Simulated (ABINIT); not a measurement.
# BN (P6_3/mmc): G0W0 in ABINIT against the bands in the screening

Wanted: the cheapest bands in the screening that holds the gap of BN (P6_3/mmc).

Main program and level: ABINIT 10.8.3; PBE and many-body steps on it, plane waves.

This is a report of a sequence of runs, with most program output left out.

The database entry behind the starting cell differs from later determinations by our own check (about 0.3 % short, minor phase), so it need not match the best structure at ambient conditions.

## (1) The starting structure

It takes space group P6_3/mmc (No. 194, hexagonal). The conventional cell has a = 2.498 Å, b = 2.498 Å, c = 6.636 Å, α = 90.00°, β = 90.00°, γ = 120.00°. Nearest to B lie 3 N at 1.44 Å. Nearest to N lie 3 B at 1.44 Å. Farther neighbours and most contacts between anions are not listed.

The cell and positions come from the Crystallography Open Database and are kept as given unless a step says otherwise.

## (2) Screening, 3×3×2 mesh, 16 bands, screening to 106.1 eV

This step: ABINIT 10.8.3; RPA screening on PBE, plane waves, norm-conserving pseudopotentials.

The RPA dielectric matrix is built and inverted for each q.

Contents of run.abi:

```
acell 3*1.0 Angstrom
rprim 
  2.498240000029 -0.000000000007 0.000000000000
  -1.249120000009 2.163539304779 0.000000000000
  0.000000000000 0.000000000000 6.635700000000
ntypat 2
znucl 5 7
natom 4
typat 1 1 2 2
xred 
  0.333333333333 0.666666666667 0.250000000000
  0.666666666667 0.333333333333 0.750000000000
  0.333333333333 0.666666666667 0.750000000000
  0.666666666667 0.333333333333 0.250000000000
pp_dirpath "pseudos"
pseudos "B.upf, N.upf"
ecut 36
ngkpt 3 3 2
nshiftk 1
shiftk 0 0 0
kptopt 1
chksymbreak 0
istwfk *1
occopt 1
irdwfk 1
optdriver 3
nband 16
ecuteps 3.9
inclvkb 2
awtr 1
symchi 1
indata_prefix "in"
outdata_prefix "out"
tmpdata_prefix "tmp"
```

Started as:

```sh
$ OMP_NUM_THREADS=1 mpirun -n 4 abinit run.abi > log
```

It took 2.1 s on 4 MPI ranks of Arm Neoverse V2, shared host; peak memory 0.09 GiB; 8.1 s of CPU time.

Numbers from this step:

| Item | Value |
| --- | --- |
| ε∞ with local fields, on this mesh, along the program's q direction | 4.641 |
| the same without local fields | 4.878 |
| plasma frequency | 24.80 eV |
| plane waves in the screening matrix | 83 |

Local fields lower ε∞ by 5 %. On a Γ-centred mesh this coarse the value itself is usually too large, while a short band sum pulls it down.

## (3) 16 bands

The self-energy is evaluated for the states that the input lists, and the levels follow from it, in one-shot runs by the linearised quasiparticle equation.

This step: G0W0 on PBE, plane waves, norm-conserving pseudopotentials.

Edit run.abi of step 2 so:

```diff
@@ -25,8 +25,17 @@
 irdwfk 1
-optdriver 3
-nband 16
+optdriver 4
+nband 22
+gwcalctyp 0
+ecutsigx 36
+symsigma 1
+nkptgw 2
+kptgw 
+  0.3333333333 0.3333333333 0.5000000000
+  0.0000000000 0.0000000000 0.0000000000
+bdgw 
+  7 10
+  7 10
 ecuteps 3.9
-inclvkb 2
-awtr 1
-symchi 1
+irdscr 1
+ppmodel 1
 indata_prefix "in"
```

It took 2.1 s on 4 MPI ranks; peak memory 0.1 GiB.

Numbers from this step:

```
G0W0 gap on the points computed              : 6.244 eV
starting gap on the mesh                     : 4.686 eV
k of the valence top                         : 0.3333, 0.3333, 0.5
k of the conduction bottom                   : 0, 0, 0
Z at the valence top                         : 0.812
Z at the conduction bottom                   : 0.866
least direct G0W0 gap on the computed points : 6.597 eV
```

The gap on the mesh goes from 4.69 eV to 6.24 eV, a correction of +1.56 eV.

## (4) Screening, 3×3×2 mesh, 22 bands, screening to 106.1 eV

This step: RPA screening on PBE, plane waves, norm-conserving pseudopotentials.

Edit run.abi of step 3 so:

```diff
@@ -25,17 +25,8 @@
 irdwfk 1
-optdriver 4
+optdriver 3
 nband 22
-gwcalctyp 0
-ecutsigx 36
-symsigma 1
-nkptgw 2
-kptgw 
-  0.3333333333 0.3333333333 0.5000000000
-  0.0000000000 0.0000000000 0.0000000000
-bdgw 
-  7 10
-  7 10
 ecuteps 3.9
-irdscr 1
-ppmodel 1
+inclvkb 2
+awtr 1
+symchi 1
 indata_prefix "in"
```

Wall time 2.3 s (4 MPI ranks); peak memory 0.09 GiB; 9 s of CPU time.

This step gave:

* ε∞ with local fields, on this mesh, along the program's q direction: 4.753
* the same without local fields: 5.026
* plasma frequency: 24.80 eV
* plane waves in the screening matrix: 83

## (5) 22 bands

This step: G0W0 on PBE, plane waves, norm-conserving pseudopotentials.

Edit run.abi of step 4 so:

```diff
@@ -25,8 +25,17 @@
 irdwfk 1
-optdriver 3
+optdriver 4
 nband 22
+gwcalctyp 0
+ecutsigx 36
+symsigma 1
+nkptgw 2
+kptgw 
+  0.3333333333 0.3333333333 0.5000000000
+  0.0000000000 0.0000000000 0.0000000000
+bdgw 
+  7 10
+  7 10
 ecuteps 3.9
-inclvkb 2
-awtr 1
-symchi 1
+irdscr 1
+ppmodel 1
 indata_prefix "in"
```

The job ended after 2.1 s (4 MPI ranks; peak memory 0.1 GiB; 8.2 s of CPU time).

This step gave:

```yaml
g0w0_gap_on_the_points_computed: 6.018 eV
starting_gap_on_the_mesh: 4.686 eV
k_of_the_valence_top: 0.3333, 0.3333, 0.5
k_of_the_conduction_bottom: 0, 0, 0
z_at_the_valence_top: 0.819
z_at_the_conduction_bottom: 0.868
least_direct_g0w0_gap_on_the_computed_points: 6.371 eV
```

Against the run before, the gap moves by −0.226 eV.

## (6) Screening, 3×3×2 mesh, 42 bands, screening to 106.1 eV

This step: RPA screening on PBE, plane waves, norm-conserving pseudopotentials.

Edit run.abi of step 5 so:

```diff
@@ -25,17 +25,8 @@
 irdwfk 1
-optdriver 4
-nband 22
-gwcalctyp 0
-ecutsigx 36
-symsigma 1
-nkptgw 2
-kptgw 
-  0.3333333333 0.3333333333 0.5000000000
-  0.0000000000 0.0000000000 0.0000000000
-bdgw 
-  7 10
-  7 10
+optdriver 3
+nband 42
 ecuteps 3.9
-irdscr 1
-ppmodel 1
+inclvkb 2
+awtr 1
+symchi 1
 indata_prefix "in"
```

The job ended after 2.8 s (4 MPI ranks; peak memory 0.1 GiB).

Numbers from this step:

| Quantity | Value |
| --- | --- |
| ε∞ with local fields, on this mesh, along the program's q direction | 4.774 |
| the same without local fields | 5.080 |
| plasma frequency | 24.80 eV |
| plane waves in the screening matrix | 83 |

## (7) 42 bands

This step: G0W0 on PBE, plane waves, norm-conserving pseudopotentials.

Edit run.abi of step 6 so:

```diff
@@ -25,8 +25,17 @@
 irdwfk 1
-optdriver 3
-nband 42
+optdriver 4
+nband 22
+gwcalctyp 0
+ecutsigx 36
+symsigma 1
+nkptgw 2
+kptgw 
+  0.3333333333 0.3333333333 0.5000000000
+  0.0000000000 0.0000000000 0.0000000000
+bdgw 
+  7 10
+  7 10
 ecuteps 3.9
-inclvkb 2
-awtr 1
-symchi 1
+irdscr 1
+ppmodel 1
 indata_prefix "in"
```

The job ended after 2.1 s (4 MPI ranks; peak memory 0.1 GiB).

This step gave:

* G0W0 gap on the points computed: 5.864 eV
* starting gap on the mesh: 4.686 eV
* k of the valence top: 0.3333, 0.3333, 0.5
* k of the conduction bottom: 0, 0, 0
* least direct G0W0 gap on the computed points: 6.234 eV

Against the run before, the gap moves by −0.154 eV.

## (8) The runs together

Times are wall times on 4 MPI ranks of Arm Neoverse V2, shared host, good to a factor of about two. A run's time includes the screening step that it read.

```csv
run,mesh,bands,screening cutoff (eV),DFT gap (eV),gap on the mesh (eV),direct (eV),ε∞ used,time
16 bands,3×3×2,22,106.1,4.686,6.244,6.597,4.64,4.2 s
22 bands,3×3×2,22,106.1,4.686,6.018,6.371,4.75,4.5 s
42 bands,3×3×2,22,106.1,4.686,5.864,6.234,4.77,4.9 s
```

## (9) Summary of results

```json
{
  "16 bands": "6.244 eV",
  "22 bands": "6.018 eV",
  "42 bands": "5.864 eV",
  "known limits": "not at the basis limit; coarse k mesh"
}
```

In words: The setting moved: bands in the screening. From 16 bands to 42 bands the gap moves by −0.38 eV. The last step still moves it by −0.154 eV. Bands and screening cutoff are coupled, so a series along one setting does not show full convergence. Bands and cutoff are finite, so the gap is not at the basis limit. The miss can reach some tenths of an eV and take either sign; the mesh is an error of its own. In the G0W0 runs levels were corrected at 2 k points alone, so a gap called «on the mesh» is the least over those, and an edge elsewhere would be missed. A denser mesh or path gives a starting gap of 4.44 eV: the GW mesh misses a band edge, so its gaps are not the fundamental one. The 3×3×2 mesh is coarse for this cell, which bears on the long-range parts of exchange and screening.

[Paths, hosts, dates, memory and timing lines, banners, echoed tables and standing remarks are left out of the program output.]

[Logs are printed without paths, hosts, clocks, repeated set-up lines and the standing remarks that a program may print on its own settings, such as how far it seeks lower states.]

[Runs of the session that timed out or met a known fault of the program may be left out.]

[Hosts, paths, dates, database ids (printed as entryN), source tags and the programs' standing remarks are cut or masked in the printed files.]

[G0W0 gaps are taken among the corrected bands and points alone; a level outside them can change the order at an edge.]

[Where the unnamed code stands beside ABINIT at settings called matched, ABINIT's density can come from a denser mesh and the files from another edition; pairs whose starting gaps differed by over 0.03 eV were left out, so agreement reads better than it is.]
